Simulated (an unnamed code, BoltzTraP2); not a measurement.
# ZnS: gap and masses at several levels of theory

Wanted: gap, extrema and masses of ZnS under several levels of theory at one cell.

Method: DFT PBEsol, scalar-relativistic, plane waves, PAW, in the first sound run; inputs show where later runs differ, in the unnamed code.

The experiments to compare with:

For ZnS, zincblende (literature value, sample not described, 19 K), “Electronic, vibrational, and thermodynamic properties of ZnS (zincblende and rocksalt structure)” (2009, arxiv:0911.5022) quotes earlier work: band gap (direct gap E0 at Gamma) 3.85 eV [literature value at 19 K; includes electron-phonon renormalization, which the paper puts …].

Most raw output is cut from this account.

The database entry behind the starting cell differs from later determinations by our own check (about 0.1 % short), so it need not match the best structure at ambient conditions.

### Step 1. Starting point

The structure is cubic, space group F-43m (No. 216). Conventional cell: a = 5.404 Å, b = 5.404 Å, c = 5.404 Å, α = 90.00°, β = 90.00°, γ = 90.00°. Nearest to Zn lie 4 S at 2.34 Å. Nearest to S lie 4 Zn at 2.34 Å. Farther neighbours and most contacts between anions are not listed.

### Step 2. The cell as tabulated

The cell keeps its given size, so that the results do not carry the functional's error in volume. Symmetry or small forces leave the ions in place.

input.yaml

```yaml
crystal:
  lattice:
    - [0.0, 2.702, 2.702]
    - [2.702, 0.0, 2.702]
    - [2.702, 2.702, 0.0]
  atoms:
    - { symbol: Zn, position: [0.75, 0.75, 0.75] }
    - { symbol: S, position: [0.0, 0.0, 0.0] }
kpoints:
  mp_grid: { grid: [10, 10, 10] }
hamiltonian:
  xc: pbesol
scf:
  occupations: { method: gaussian, width: 0.02 }
output:
  forces: true
  stress: true
  eigenvalues: true
  populations: true
  write_density: true
  write_potential: true
  elf: true
  volumetric_format: npy
```

The run is started by

```console
$ dft run input.yaml --threads 4 --pin off --max-ram 9216MiB --backend cpu --events-out ev --progress --plain --runs-dir out
```

The job ended after 1.1 s (4 threads of Arm Neoverse V1, shared host; peak memory 0.33 GiB).

This step gave:

```yaml
free_energy: -4167.4340 eV
pressure: -1.973 GPa
energy_per_atom: -2083.7170 eV
volume_per_atom: 19.73 Å³
vbm_k: 0, 0, 0
cbm_k: 0, 0, 0
gap_on_the_ground_state_mesh: 1.972 eV
direct_gap_on_the_ground_state_mesh: 1.972 eV
```

At this level the gap is 1.97 eV on the k-mesh of the self-consistent run, which can miss the band edges.

### Step 3. Effective masses

The curvature is taken from levels at small steps around each extremum, in 13 directions and at two step lengths.

input.yaml, the sections that differ from step 2:

```yaml
scf:
  occupations: { method: gaussian, width: 0.01 }
  n_extra_bands: 8
output:
  eigenvalues: true
  eigenstates:
    kpoints:
      - [0.0, 0.0, 0.0]
      - [0.0, 0.003440293, 0.003440293]
      - [0.003440293, 0.0, 0.003440293]
      - [0.003440293, 0.003440293, 0.0]
      - [0.002432655, 0.002432655, 0.004865309]
      - [-0.002432655, 0.002432655, 0.0]
      - [0.002432655, 0.004865309, 0.002432655]
      - [-0.002432655, 0.0, 0.002432655]
      [... 98 more points cut here ...]
checkpoint:
  read: start.run
  write: ck
  compress: false
  write_wavefunctions: false
  write_every: 100000
# crystal, kpoints, hamiltonian: as in step 2
```

Wall time 2.1 s (4 threads); peak memory 0.32 GiB; 7.6 s of CPU time.

This step gave:

| Quantity | Value |
| --- | --- |
| gap | 1.972 eV |
| least direct gap at the extrema | 1.972 eV |

Principal masses from central differences at 0.008 and 0.03 1/Å; none where several bands meet, where no mass tensor could be fitted or where the gap at the point is too small for a parabola. Band extrema:

```csv
band,point,k1,k2,k3,valleys in the zone,degeneracy,E - E_VBM (eV),direct gap there (eV),m1 (m_e),m2 (m_e),m3 (m_e),DOS mass of one valley (m_e),conductivity mass (m_e),non-parabolicity (1/eV)
conduction,Γ,0,0,0,1,1,1.972,1.972,0.162,0.162,0.162,0.162,0.162,-
valence,Γ,0,0,0,1,3,0,1.972,-,-,-,-,-,-
```

The refined gap is 1.972 eV, within a few meV of the value on the ground-state mesh. The valence top is threefold here, which spin–orbit coupling would split.

### Step 4. Ground state, LDA

This step: DFT LDA, scalar-relativistic, plane waves, PAW (unnamed code).

input.yaml, the sections that differ from step 3:

```yaml
hamiltonian:
  xc: lda
scf:
  occupations: { method: gaussian, width: 0.01 }
output:
  forces: true
  stress: true
  eigenvalues: true
  populations: true
# crystal, kpoints: as in step 3
# checkpoint: removed
```

Run time: 1 s. Hardware: 4 threads; peak memory 0.33 GiB.

Numbers from this step:

| Item | Value |
| --- | --- |
| free energy | -4117.4048 eV |
| pressure | -4.553 GPa |
| energy per atom | -2058.7024 eV |
| gap on the ground-state mesh | 1.858 eV |
| direct gap on the ground-state mesh | 1.858 eV |

Between step 2 and this run (LDA and smearing width 0.01 eV) the value for the gap on the ground-state mesh moves from 1.97 eV to 1.86 eV.

### Step 5. Effective masses, LDA

The geometry of step 3 again, with the functional changed.

input.yaml, the sections that differ from step 4:

```yaml
scf:
  occupations: { method: gaussian, width: 0.01 }
  n_extra_bands: 8
output:
  eigenvalues: true
  eigenstates:
    kpoints:
      - [0.0, 0.0, 0.0]
      - [0.0, 0.003440293, 0.003440293]
      - [0.003440293, 0.0, 0.003440293]
      - [0.003440293, 0.003440293, 0.0]
      - [0.002432655, 0.002432655, 0.004865309]
      - [-0.002432655, 0.002432655, 0.0]
      - [0.002432655, 0.004865309, 0.002432655]
      - [-0.002432655, 0.0, 0.002432655]
      [... 98 more points cut here ...]
checkpoint:
  read: start.run
  write: ck
  compress: false
  write_wavefunctions: false
  write_every: 100000
# crystal, kpoints, hamiltonian: as in step 4
```

Total energies of two functionals don't compare.

Elapsed: 2.1 s, on 4 threads; peak memory 0.32 GiB.

Numbers from this step:

```
gap                             : 1.858 eV
least direct gap at the extrema : 1.858 eV
```

Principal masses from central differences at 0.008 and 0.03 1/Å; none where several bands meet, where no mass tensor could be fitted or where the gap at the point is too small for a parabola. Band extrema:

| band | point | k1 | k2 | k3 | valleys in the zone | degeneracy | E - E_VBM (eV) | direct gap there (eV) | m1 (m_e) | m2 (m_e) | m3 (m_e) | DOS mass of one valley (m_e) | conductivity mass (m_e) | non-parabolicity (1/eV) |
| --- | --- | --- | --- | --- | --- | --- | --- | --- | --- | --- | --- | --- | --- | --- |
| conduction | Γ | 0 | 0 | 0 | 1 | 1 | 1.858 | 1.858 | 0.154 | 0.154 | 0.154 | 0.154 | 0.154 | - |
| valence | Γ | 0 | 0 | 0 | 1 | 3 | 0 | 1.858 | - | - | - | - | - | - |

The gap goes from 1.97 eV at the first level to 1.86 eV.

### Step 6. Self-consistent run, PBE

This step: DFT PBE, scalar-relativistic, plane waves, PAW (unnamed code).

input.yaml, the sections that differ from step 5:

```yaml
hamiltonian:
  xc: pbe
scf:
  occupations: { method: gaussian, width: 0.01 }
output:
  forces: true
  stress: true
  eigenvalues: true
  populations: true
  write_density: true
  write_potential: true
  elf: true
  volumetric_format: npy
# crystal, kpoints: as in step 5
# checkpoint: removed
```

Wall time 1.1 s (4 threads); peak memory 0.33 GiB; 3.7 s of CPU time.

This step gave:

```yaml
free_energy: -4222.7302 eV
pressure: 1.598 GPa
energy_per_atom: -2111.3651 eV
gap_on_the_ground_state_mesh: 2.109 eV
direct_gap_on_the_ground_state_mesh: 2.109 eV
```

Against step 2 (now PBE and smearing width 0.01 eV), the gap on the ground-state mesh goes from 1.97 to 2.11 eV.

### Step 7. Curvature at the band edges, PBE

Against step 5, at the same geometry, the functional changes.

input.yaml, the sections that differ from step 6:

```yaml
scf:
  occupations: { method: gaussian, width: 0.01 }
  n_extra_bands: 8
output:
  eigenvalues: true
  eigenstates:
    kpoints:
      - [0.0, 0.0, 0.0]
      - [0.0, 0.003440293, 0.003440293]
      - [0.003440293, 0.0, 0.003440293]
      - [0.003440293, 0.003440293, 0.0]
      - [0.002432655, 0.002432655, 0.004865309]
      - [-0.002432655, 0.002432655, 0.0]
      - [0.002432655, 0.004865309, 0.002432655]
      - [-0.002432655, 0.0, 0.002432655]
      [... 98 more points cut here ...]
checkpoint:
  read: start.run
  write: ck
  compress: false
  write_wavefunctions: false
  write_every: 100000
# crystal, kpoints, hamiltonian: as in step 6
```

Elapsed: 2.1 s, on 4 threads; peak memory 0.32 GiB; 7.5 s of CPU time.

Numbers from this step:

```
gap                             : 2.109 eV
least direct gap at the extrema : 2.109 eV
```

Principal masses from central differences at 0.008 and 0.03 1/Å; none where several bands meet, where no mass tensor could be fitted or where the gap at the point is too small for a parabola. Band extrema:

| band | point | k1 | k2 | k3 | valleys in the zone | degeneracy | E - E_VBM (eV) | direct gap there (eV) | m1 (m_e) | m2 (m_e) | m3 (m_e) | DOS mass of one valley (m_e) | conductivity mass (m_e) | non-parabolicity (1/eV) |
| --- | --- | --- | --- | --- | --- | --- | --- | --- | --- | --- | --- | --- | --- | --- |
| conduction | Γ | 0 | 0 | 0 | 1 | 1 | 2.109 | 2.109 | 0.171 | 0.171 | 0.171 | 0.171 | 0.171 | - |
| valence | Γ | 0 | 0 | 0 | 1 | 3 | 0 | 2.109 | - | - | - | - | - | - |

The gap goes from 1.97 eV at the first level to 2.11 eV.

### Step 8. Self-consistent run, r2SCAN

The same cell under r2SCAN, with the cutoff that its files recommend.

This step: DFT r2SCAN, scalar-relativistic, plane waves, PAW (unnamed code).

input.yaml, the sections that differ from step 7:

```yaml
hamiltonian:
  xc: r2scan
scf:
  occupations: { method: gaussian, width: 0.01 }
output:
  forces: true
  stress: true
  eigenvalues: true
  populations: true
# crystal, kpoints: as in step 7
# checkpoint: removed
```

The job ended after 2 s (4 threads; peak memory 0.45 GiB; 7.2 s of CPU time).

Numbers from this step:

* free energy: -4233.4498 eV
* pressure: -0.6403 GPa
* energy per atom: -2116.7249 eV
* gap on the ground-state mesh: 2.665 eV
* direct gap on the ground-state mesh: 2.665 eV

Against step 4 (now r2SCAN and cutoff 500 eV), the gap on the ground-state mesh goes from 1.86 to 2.66 eV and the pressure goes from -4.55 GPa to -0.640 GPa. The first move goes the expected way: in the generalised Kohn-Sham scheme the meta-GGA's τ-dependent potential widens gaps.

### Step 9. Curvature at the band edges, r2SCAN

Against step 7, at the same geometry, the functional and the cutoff change.

input.yaml, the sections that differ from step 8:

```yaml
scf:
  occupations: { method: gaussian, width: 0.01 }
  n_extra_bands: 8
output:
  eigenvalues: true
  eigenstates:
    kpoints:
      - [0.0, 0.0, 0.0]
      - [0.0, 0.003440293, 0.003440293]
      - [0.003440293, 0.0, 0.003440293]
      - [0.003440293, 0.003440293, 0.0]
      - [0.002432655, 0.002432655, 0.004865309]
      - [-0.002432655, 0.002432655, 0.0]
      - [0.002432655, 0.004865309, 0.002432655]
      - [-0.002432655, 0.0, 0.002432655]
      [... 98 more points cut here ...]
checkpoint:
  read: start.run
  write: ck
  compress: false
  write_wavefunctions: false
  write_every: 100000
# crystal, kpoints, hamiltonian: as in step 8
```

The cutoff isn't typed and follows the default for these files.

Run time: 3.6 s. Hardware: 4 threads; peak memory 0.42 GiB.

This step gave:

```
gap                             : 2.665 eV
least direct gap at the extrema : 2.665 eV
```

Principal masses from central differences at 0.008 and 0.03 1/Å; none where several bands meet, where no mass tensor could be fitted or where the gap at the point is too small for a parabola. Band extrema:

```
      band  point  k1  k2  k3  valleys in the zone  degeneracy  E - E_VBM (eV)  direct gap there (eV)  m1 (m_e)  m2 (m_e)  m3 (m_e)  DOS mass of one valley (m_e)  conductivity mass (m_e)  non-parabolicity (1/eV)
conduction      Γ   0   0   0                    1           1           2.665                  2.665     0.192     0.192     0.192                         0.192                    0.192                        -
   valence      Γ   0   0   0                    1           3               0                  2.665         -         -         -                             -                        -                        -
```

The gap goes from 1.97 eV at the first level to 2.67 eV.

### Step 10. Ground state, PBEsol with spin–orbit coupling

This step: DFT PBEsol, spin-orbit coupling, plane waves, PAW (unnamed code).

input.yaml, the sections that differ from step 9:

```yaml
hamiltonian:
  xc: pbesol
  pseudopotentials: { kind: paw_fr }
scf:
  occupations: { method: gaussian, width: 0.01 }
output:
  forces: true
  stress: true
  eigenvalues: true
  populations: true
magnetization:
  noncollinear: true
  spin_orbit: true
# crystal, kpoints: as in step 9
# checkpoint: removed
```

Elapsed: 3.9 s, on 4 threads; peak memory 0.49 GiB; 14 s of CPU time.

This step gave:

```yaml
free_energy: -4167.5035 eV
pressure: -1.985 GPa
energy_per_atom: -2083.7517 eV
gap_on_the_ground_state_mesh: 1.952 eV
direct_gap_on_the_ground_state_mesh: 1.952 eV
```

For the gap on the ground-state mesh, step 4 gave 1.86 eV; this run, with PBEsol spin-orbit, gives 1.95 eV.

### Step 11. Effective masses, PBEsol with spin–orbit coupling

input.yaml, the sections that differ from step 10:

```yaml
scf:
  occupations: { method: gaussian, width: 0.01 }
  n_extra_bands: 16
output:
  eigenvalues: true
  eigenstates:
    kpoints:
      - [0.0, 0.0, 0.0]
      - [0.0, 0.003440293, 0.003440293]
      - [0.003440293, 0.0, 0.003440293]
      - [0.003440293, 0.003440293, 0.0]
      - [0.002432655, 0.002432655, 0.004865309]
      - [-0.002432655, 0.002432655, 0.0]
      - [0.002432655, 0.004865309, 0.002432655]
      - [-0.002432655, 0.0, 0.002432655]
      [... 98 more points cut here ...]
checkpoint:
  read: start.run
  write: ck
  compress: false
  write_wavefunctions: false
  write_every: 100000
# crystal, kpoints, hamiltonian, magnetization: as in step 10
```

It took 9.8 s on 4 threads; peak memory 0.49 GiB; 38 s of CPU time.

Numbers from this step:

- energy per atom: -2083.7518 eV
- gap: 1.952 eV
- valence splittings: 0.0597 eV below the top, at the valence-band maximum
- split-off energy at Γ: 0.0597 eV
- least direct gap at the extrema: 1.952 eV

[end of part 1 of 2]

[Launcher and loader lines and one remark on files are left out of these logs.]

[Logs are printed without paths, hosts, clocks, repeated set-up lines and the standing remarks that a program may print on its own settings, such as how far it seeks lower states.]

[Hosts, paths, dates, database ids (printed as entryN), source tags and the programs' standing remarks are cut or masked in the printed files.]
